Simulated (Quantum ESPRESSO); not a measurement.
# MnPd: which magnetic order is lowest

A self-consistent run ends on one state, which hangs on the start. Several orders of MnPd are started in Quantum ESPRESSO and their energies compared.

Calculated with Quantum ESPRESSO 7.5; PBEsol; plane waves with GBRV 1.5 PBEsol potentials, no spin-orbit coupling.

**1. Starting point**

The structure is tetragonal, space group P4/mmm (No. 123). The conventional cell has a = 2.877 Å, b = 2.877 Å, c = 3.585 Å, α = 90.00°, β = 90.00°, γ = 90.00°. Nearest to Mn lie 8 Pd at 2.71 Å and 4 Mn at 2.88 Å. Nearest to Pd lie 8 Mn at 2.71 Å and 4 Pd at 2.88 Å. Farther neighbours are not listed.

The cell comes from the Crystallography Open Database.

**2. Run 1, typed as ferro +**

The signs are those of the starting moments on the seeded atoms, the atoms that are given a moment.

The input, pw.in:

```
&CONTROL
  calculation = 'scf'
  prefix = 'pwscf'
  outdir = './tmp'
  pseudo_dir = './pseudo'
  disk_io = 'nowf'
  tprnfor = .true.
  tstress = .true.
/
&SYSTEM
  ibrav = 0
  celldm(1) = 8
  nat = 2
  ntyp = 2
  ecutwfc = 40
  ecutrho = 280
  nbnd = 24
  occupations = 'smearing'
  smearing = 'fd'
  degauss = 0.00734986
  nspin = 2
  starting_magnetization(1) = 0.2333
  starting_magnetization(2) = 0
/
&ELECTRONS
  conv_thr = 4d-09
  electron_maxstep = 150
  mixing_beta = 0.3
/
ATOMIC_SPECIES
Mn     54.9380 mn_pbesol_v1.5.uspp.F.UPF
Pd    106.4200 pd_pbesol_v1.4.uspp.F.UPF
CELL_PARAMETERS alat
   0.6795927575685    0.0000000000000    0.0000000000000
   0.0000000000000    0.6795927575685    0.0000000000000
   0.0000000000000    0.0000000000000    0.8468335195979
ATOMIC_POSITIONS crystal
Mn      0.0000000000    0.0000000000    0.0000000000
Pd      0.5000000000    0.5000000000    0.5000000000
K_POINTS automatic
10 10 10 0 0 0
```

Command:

```
$ OMP_NUM_THREADS=1 mpirun -n 2 pw.x -nk 2 -in pw.in > pw.out
```

Output:

```text
Program PWSCF v.7.5 starts

     Message from routine setup:
     using ibrav=0 with symmetry is DISCOURAGED, use correct ibrav instead

     K-points division:     npool     =       2
     Subspace diagonalization in iterative solution of the eigenvalue problem:

     G-vector sticks info
     --------------------
     sticks:   dense  smooth     PW     G-vecs:    dense   smooth      PW
     Sum         665     373    121                15821     6855    1263

     Using Slab Decomposition

     bravais-lattice index     =            0
     lattice parameter (alat)  =       8.0000  a.u.
     unit-cell volume          =     200.2468 (a.u.)^3
     number of atoms/cell      =            2
     number of atomic types    =            2
     number of electrons       =        31.00
     number of Kohn-Sham states=           24
     kinetic-energy cutoff     =      40.0000  Ry
     charge density cutoff     =     280.0000  Ry
     scf convergence threshold =      4.0E-09
     mixing beta               =       0.3000
     number of iterations used =            8  plain     mixing
     Exchange-correlation= SLA  PW   PSX  PSC
                           (   1   4  10   8   0   0   0)

     celldm(1)=   8.000000  celldm(2)=   0.000000  celldm(3)=   0.000000
     celldm(4)=   0.000000  celldm(5)=   0.000000  celldm(6)=   0.000000

     crystal axes: (cart. coord. in units of alat)
               a(1) = (   0.679593   0.000000   0.000000 )
               a(2) = (   0.000000   0.679593   0.000000 )
               a(3) = (   0.000000   0.000000   0.846834 )

     reciprocal axes: (cart. coord. in units 2 pi/alat)
               b(1) = (  1.471469  0.000000  0.000000 )
               b(2) = (  0.000000  1.471469  0.000000 )
               b(3) = (  0.000000  0.000000  1.180870 )

     PseudoPot. # 1 for Mn read from file:
     mn_pbesol_v1.5.uspp.F.UPF
     Pseudo is Ultrasoft + core correction, Zval = 15.0
     Generated by new atomic code, or converted to UPF format
     Using radial grid of  859 points,  6 beta functions with:
                l(1) =   0
                l(2) =   0
                l(3) =   1
                l(4) =   1
                l(5) =   2
                l(6) =   2
     Q(r) pseudized with  8 coefficients,  rinner =    0.950   0.950   0.950
                                                       0.950   0.950

     PseudoPot. # 2 for Pd read from file:
     pd_pbesol_v1.4.uspp.F.UPF
     Pseudo is Ultrasoft + core correction, Zval = 16.0
     Generated by new atomic code, or converted to UPF format
     Using radial grid of  887 points,  6 beta functions with:
                l(1) =   0
                l(2) =   0
                l(3) =   1
                l(4) =   1
                l(5) =   2
                l(6) =   2
     Q(r) pseudized with  8 coefficients,  rinner =    1.130   1.130   1.130
                                                       1.130   1.130

     atomic species   valence    mass     pseudopotential
     Mn               15.00    54.93800     Mn( 1.00)
     Pd               16.00   106.42000     Pd( 1.00)

     Starting magnetic structure
     atomic species   magnetization
     Mn              0.233
     Pd              0.000

     16 Sym. Ops., with inversion, found

   Cartesian axes

     site n.     atom                  positions (alat units)
         1        Mn     tau(   1) = (   0.0000000   0.0000000   0.0000000  )
         2        Pd     tau(   2) = (   0.3397964   0.3397964   0.4234168  )

     number of k points=   126  Fermi-Dirac smearing, width (Ry)=  0.0073

     Number of k-points >= 100: set verbosity='high' to print them.

     Dense  grid:    15821 G-vectors     FFT dimensions: (  30,  30,  40)

     Smooth grid:     6855 G-vectors     FFT dimensions: (  24,  24,  27)

     Check: negative core charge=   -0.000035
     Generating pointlists ...
     new r_m :   0.2642 (alat units)  2.1136 (a.u.) for type    1
     new r_m :   0.2642 (alat units)  2.1136 (a.u.) for type    2

     Initial potential from superposition of free atoms

     starting charge      29.9999, renormalised to      31.0000

     negative rho (up, down):  3.995E-02 4.003E-02
     Starting wfcs are   25 randomized atomic wfcs

     Self-consistent Calculation

     iteration #  1     ecut=    40.00 Ry     beta= 0.30
     Davidson diagonalization with overlap
     ethr =  1.00E-02,  avg # of iterations =  4.2

     negative rho (up, down):  3.947E-02 3.954E-02

     total energy              =    -408.67215807 Ry
     estimated scf accuracy    <       4.24205860 Ry

     total magnetization       =     2.53 Bohr mag/cell
     absolute magnetization    =     2.69 Bohr mag/cell

     iteration #  2     ecut=    40.00 Ry     beta= 0.30
     Davidson diagonalization with overlap
     ethr =  1.00E-02,  avg # of iterations =  2.0

     negative rho (up, down):  4.006E-02 4.011E-02

     total energy              =    -409.19508722 Ry
     estimated scf accuracy    <       3.85845730 Ry

     total magnetization       =     2.53 Bohr mag/cell
     absolute magnetization    =     2.57 Bohr mag/cell

     iteration #  3     ecut=    40.00 Ry     beta= 0.30
     Davidson diagonalization with overlap
     ethr =  1.00E-02,  avg # of iterations =  1.3

     negative rho (up, down):  4.023E-02 4.010E-02

     total energy              =    -409.69975340 Ry
     estimated scf accuracy    <       0.14002477 Ry

     total magnetization       =     4.02 Bohr mag/cell
     absolute magnetization    =     4.05 Bohr mag/cell

     [... further iterations left out ...]

     iteration #  9     ecut=    40.00 Ry     beta= 0.30
     Davidson diagonalization with overlap
     ethr =  3.35E-07,  avg # of iterations =  1.3

     negative rho (up, down):  4.096E-02 4.053E-02

     total energy              =    -409.73237012 Ry
     estimated scf accuracy    <       0.00002603 Ry

     total magnetization       =     4.35 Bohr mag/cell
     absolute magnetization    =     4.42 Bohr mag/cell

     iteration # 10     ecut=    40.00 Ry     beta= 0.30
     Davidson diagonalization with overlap
     ethr =  8.40E-08,  avg # of iterations =  1.5

     negative rho (up, down):  4.095E-02 4.052E-02

     total energy              =    -409.73237303 Ry
     estimated scf accuracy    <       0.00000549 Ry

     total magnetization       =     4.35 Bohr mag/cell
     absolute magnetization    =     4.43 Bohr mag/cell

     iteration # 11     ecut=    40.00 Ry     beta= 0.30
     Davidson diagonalization with overlap
     ethr =  1.77E-08,  avg # of iterations =  1.1

     negative rho (up, down):  4.095E-02 4.052E-02

     total energy              =    -409.73237379 Ry
     estimated scf accuracy    <       0.00000004 Ry

     total magnetization       =     4.35 Bohr mag/cell
     absolute magnetization    =     4.43 Bohr mag/cell

     iteration # 12     ecut=    40.00 Ry     beta= 0.30
     Davidson diagonalization with overlap
     ethr =  1.40E-10,  avg # of iterations =  2.1

     negative rho (up, down):  4.095E-02 4.052E-02

     Magnetic moment per site  (integrated on atomic sphere of radius R)
     atom   1 (R=0.264)  charge= 13.5403  magn=  3.8732
     atom   2 (R=0.264)  charge= 14.3814  magn=  0.3552

     End of self-consistent calculation

     Number of k-points >= 100: set verbosity='high' to print the bands.

     the Fermi energy is    16.7113 ev

!    total energy              =    -409.73237382 Ry
     estimated scf accuracy    <          3.6E-09 Ry
     smearing contrib. (-TS)   =      -0.00228703 Ry
     internal energy E=F+TS    =    -409.73008680 Ry

     The total energy is F=E-TS. E is the sum of the following terms:
     one-electron contribution =    -146.14878316 Ry
     hartree contribution      =      92.98087881 Ry
     xc contribution           =     -57.54979733 Ry
     ewald contribution        =    -299.01238511 Ry

     total magnetization       =     4.35 Bohr mag/cell
     absolute magnetization    =     4.43 Bohr mag/cell

     convergence has been achieved in  12 iterations

     negative rho (up, down):  4.095E-02 4.052E-02

     Forces acting on atoms (cartesian axes, Ry/au):

     atom    1 type  1   force =     0.00000000    0.00000000    0.00000000
     atom    2 type  2   force =     0.00000000    0.00000000    0.00000000

     Total force =     0.000000     Total SCF correction =     0.000000

     Computing stress (Cartesian axis) and pressure

     negative rho (up, down):  4.095E-02 4.052E-02
          total   stress  (Ry/bohr**3)                   (kbar)     P=      -44.36
  -0.00022365   0.00000000   0.00000000          -32.90        0.00        0.00
   0.00000000  -0.00022365   0.00000000            0.00      -32.90        0.00
   0.00000000   0.00000000  -0.00045732            0.00        0.00      -67.27

=------------------------------------------------------------------------------=
   JOB DONE.
=------------------------------------------------------------------------------=
```

Elapsed: 45 s, on 2 MPI ranks of Arm Neoverse V1, shared host; peak memory 0.24 GiB.

Spin moment in the atom's sphere by atom:

| atom | spin moment in the atom's sphere (μB) |
| --- | --- |
| Mn1 | 3.87 |
| Pd2 | 0.36 |

This step gave:

```yaml
smearing_term_ts: 0.03112 eV
pressure: -4.436 GPa
magnetization: 4.348 μB
absolute_magnetization: 4.426 μB
final_state: ferromagnetic
```

**3. Start 2: antiferro q=(0,1/2,0) +−**

This order needs a doubled cell of 4 atoms. The wavevector q is in fractions of the reciprocal vectors of the crystal's primitive cell, as the cells of these inputs are built from it; moments change sign between cells as cos(2π q·R).

The input, pw.in:

```
&CONTROL
  calculation = 'scf'
  prefix = 'pwscf'
  outdir = './tmp'
  pseudo_dir = './pseudo'
  disk_io = 'nowf'
  tprnfor = .true.
  tstress = .true.
/
&SYSTEM
  ibrav = 0
  celldm(1) = 8
  nat = 4
  ntyp = 3
  ecutwfc = 40
  ecutrho = 280
  nbnd = 41
  occupations = 'smearing'
  smearing = 'fd'
  degauss = 0.00734986
  nspin = 2
  starting_magnetization(1) = 0.2333
  starting_magnetization(2) = -0.2333
  starting_magnetization(3) = 0
/
&ELECTRONS
  conv_thr = 8d-09
  electron_maxstep = 150
  mixing_beta = 0.3
/
ATOMIC_SPECIES
Mn1    54.9380 mn_pbesol_v1.5.uspp.F.UPF
Mn2    54.9380 mn_pbesol_v1.5.uspp.F.UPF
Pd    106.4200 pd_pbesol_v1.4.uspp.F.UPF
CELL_PARAMETERS alat
   0.6795927575685    0.0000000000000    0.0000000000000
   0.0000000000000    1.3591855151371    0.0000000000000
   0.0000000000000    0.0000000000000    0.8468335195979
ATOMIC_POSITIONS crystal
Mn1     0.0000000000    0.0000000000    0.0000000000
Mn2     0.0000000000    0.5000000000    0.0000000000
Pd      0.5000000000    0.2500000000    0.5000000000
Pd      0.5000000000    0.7500000000    0.5000000000
K_POINTS automatic
10 5 10 0 0 0
```

Output:

```text
[banner, memory and clock lines left out]
Program PWSCF v.7.5 starts

     Message from routine setup:
     using ibrav=0 with symmetry is DISCOURAGED, use correct ibrav instead

     bravais-lattice index     =            0
     lattice parameter (alat)  =       8.0000  a.u.
     unit-cell volume          =     400.4935 (a.u.)^3
     number of atoms/cell      =            4
     number of atomic types    =            3
     number of electrons       =        62.00
     number of Kohn-Sham states=           41
     kinetic-energy cutoff     =      40.0000  Ry
     charge density cutoff     =     280.0000  Ry
     scf convergence threshold =      8.0E-09
     mixing beta               =       0.3000
     number of iterations used =            8  plain     mixing
     Exchange-correlation= SLA  PW   PSX  PSC
                           (   1   4  10   8   0   0   0)

     celldm(1)=   8.000000  celldm(2)=   0.000000  celldm(3)=   0.000000
     celldm(4)=   0.000000  celldm(5)=   0.000000  celldm(6)=   0.000000

     crystal axes: (cart. coord. in units of alat)
               a(1) = (   0.679593   0.000000   0.000000 )
               a(2) = (   0.000000   1.359186   0.000000 )
               a(3) = (   0.000000   0.000000   0.846834 )

     reciprocal axes: (cart. coord. in units 2 pi/alat)
               b(1) = (  1.471469  0.000000  0.000000 )
               b(2) = (  0.000000  0.735735  0.000000 )
               b(3) = (  0.000000  0.000000  1.180870 )

     PseudoPot. # 1 for Mn read from file:
     mn_pbesol_v1.5.uspp.F.UPF
     Pseudo is Ultrasoft + core correction, Zval = 15.0

     PseudoPot. # 2 for Mn read from file:
     mn_pbesol_v1.5.uspp.F.UPF
     Pseudo is Ultrasoft + core correction, Zval = 15.0

     PseudoPot. # 3 for Pd read from file:
     pd_pbesol_v1.4.uspp.F.UPF
     Pseudo is Ultrasoft + core correction, Zval = 16.0

     atomic species   valence    mass     pseudopotential
     Mn1              15.00    54.93800     Mn( 1.00)
     Mn2              15.00    54.93800     Mn( 1.00)
     Pd               16.00   106.42000     Pd( 1.00)

     Starting magnetic structure
     atomic species   magnetization
     Mn1             0.233
     Mn2            -0.233
     Pd              0.000

      8 Sym. Ops., with inversion, found

   Cartesian axes

     site n.     atom                  positions (alat units)
         1        Mn1    tau(   1) = (   0.0000000   0.0000000   0.0000000  )
         2        Mn2    tau(   2) = (   0.0000000   0.6795928   0.0000000  )
         3        Pd     tau(   3) = (   0.3397964   0.3397964   0.4234168  )
         4        Pd     tau(   4) = (   0.3397964   1.0193891   0.4234168  )

     number of k points=   108  Fermi-Dirac smearing, width (Ry)=  0.0073

     Number of k-points >= 100: set verbosity='high' to print them.

     Dense  grid:    31645 G-vectors     FFT dimensions: (  30,  60,  40)

     Smooth grid:    13657 G-vectors     FFT dimensions: (  24,  45,  27)

     Check: negative core charge=   -0.000035
     Generating pointlists ...
     new r_m :   0.2642 (alat units)  2.1136 (a.u.) for type    1
     new r_m :   0.2642 (alat units)  2.1136 (a.u.) for type    2
     new r_m :   0.2642 (alat units)  2.1136 (a.u.) for type    3

     Initial potential from superposition of free atoms

     starting charge      59.9998, renormalised to      62.0000

     negative rho (up, down):  7.998E-02 7.998E-02
     Starting wfcs are   50 randomized atomic wfcs

     Self-consistent Calculation

     iteration #  1     ecut=    40.00 Ry     beta= 0.30
     Davidson diagonalization with overlap
     ethr =  1.00E-02,  avg # of iterations =  2.1

     negative rho (up, down):  7.903E-02 7.903E-02

     total energy              =    -817.54023706 Ry
     estimated scf accuracy    <       8.06105690 Ry

     total magnetization       =    -0.00 Bohr mag/cell
     absolute magnetization    =     5.58 Bohr mag/cell

     iteration #  2     ecut=    40.00 Ry     beta= 0.30
     Davidson diagonalization with overlap
     ethr =  1.00E-02,  avg # of iterations =  2.0

     negative rho (up, down):  8.016E-02 8.016E-02

     total energy              =    -818.48487332 Ry
     estimated scf accuracy    <       7.22031341 Ry

     total magnetization       =     0.00 Bohr mag/cell
     absolute magnetization    =     5.25 Bohr mag/cell

     [... further iterations left out ...]

     iteration # 13     ecut=    40.00 Ry     beta= 0.30
     Davidson diagonalization with overlap
     ethr =  2.08E-10,  avg # of iterations =  2.1

     negative rho (up, down):  8.146E-02 8.146E-02

     total energy              =    -819.48266498 Ry
     estimated scf accuracy    <       0.00000002 Ry

     total magnetization       =     0.00 Bohr mag/cell
     absolute magnetization    =     8.22 Bohr mag/cell

     iteration # 14     ecut=    40.00 Ry     beta= 0.30
     Davidson diagonalization with overlap
     ethr =  2.59E-11,  avg # of iterations =  2.0

     negative rho (up, down):  8.146E-02 8.146E-02

     Magnetic moment per site  (integrated on atomic sphere of radius R)
     atom   1 (R=0.264)  charge= 13.5394  magn=  3.8342
     atom   2 (R=0.264)  charge= 13.5394  magn= -3.8342
     atom   3 (R=0.264)  charge= 14.3791  magn= -0.0000
     atom   4 (R=0.264)  charge= 14.3791  magn= -0.0000

     End of self-consistent calculation

     Number of k-points >= 100: set verbosity='high' to print the bands.

     the Fermi energy is    16.6638 ev

!    total energy              =    -819.48266498 Ry
     estimated scf accuracy    <          1.2E-09 Ry
     smearing contrib. (-TS)   =      -0.00442346 Ry
     internal energy E=F+TS    =    -819.47824152 Ry

     The total energy is F=E-TS. E is the sum of the following terms:
     one-electron contribution =    -292.19490740 Ry
     hartree contribution      =     185.79823400 Ry
     xc contribution           =    -115.05679790 Ry
     ewald contribution        =    -598.02477022 Ry

     total magnetization       =    -0.00 Bohr mag/cell
     absolute magnetization    =     8.22 Bohr mag/cell

     convergence has been achieved in  14 iterations

     negative rho (up, down):  8.146E-02 8.146E-02

     Forces acting on atoms (cartesian axes, Ry/au):

     atom    1 type  1   force =     0.00000000    0.00000000    0.00000000
     atom    2 type  2   force =     0.00000000    0.00000000    0.00000000
     atom    3 type  3   force =     0.00000000   -0.00000113   -0.00000000
     atom    4 type  3   force =     0.00000000    0.00000113   -0.00000000

     Total force =     0.000002     Total SCF correction =     0.000011
     SCF correction compared to forces is large: reduce conv_thr to get better values

     Computing stress (Cartesian axis) and pressure

     negative rho (up, down):  8.146E-02 8.146E-02
          total   stress  (Ry/bohr**3)                   (kbar)     P=      -65.00
  -0.00028976   0.00000000   0.00000000          -42.62        0.00        0.00
   0.00000000  -0.00059178   0.00000000            0.00      -87.05        0.00
   0.00000000   0.00000000  -0.00044395            0.00        0.00      -65.31
```

Elapsed: 3.1 min, on 2 MPI ranks; peak memory 0.46 GiB; 6.1 min of CPU time.

Spin moment in the atom's sphere by atom:

| atom | spin moment in the atom's sphere (μB) |
| --- | --- |
| Mn1 | 3.83 |
| Mn2 | -3.83 |
| Pd3 | 0.00 |
| Pd4 | 0.00 |

Read from the output:

```yaml
smearing_term_ts: 0.06018 eV
pressure: -6.500 GPa
magnetization: 0 μB
absolute_magnetization: 8.223 μB
final_state: antiferromagnetic
```

(Continued in part 2 of 2.)

[Logs and program files are shortened in this print: banners, set-up blocks, solver, clock and traceback lines can be left out without a mark of their own.]

[Logs are printed without paths, hosts, clocks, repeated set-up lines and the standing remarks that a program may print on its own settings, such as how far it seeks lower states.]

[Hosts, paths, dates, database ids (printed as entryN), source tags and the programs' standing remarks are cut or masked in the printed files.]

[Where a cell is said to come from a database of computed structures, the database is the Materials Project.]
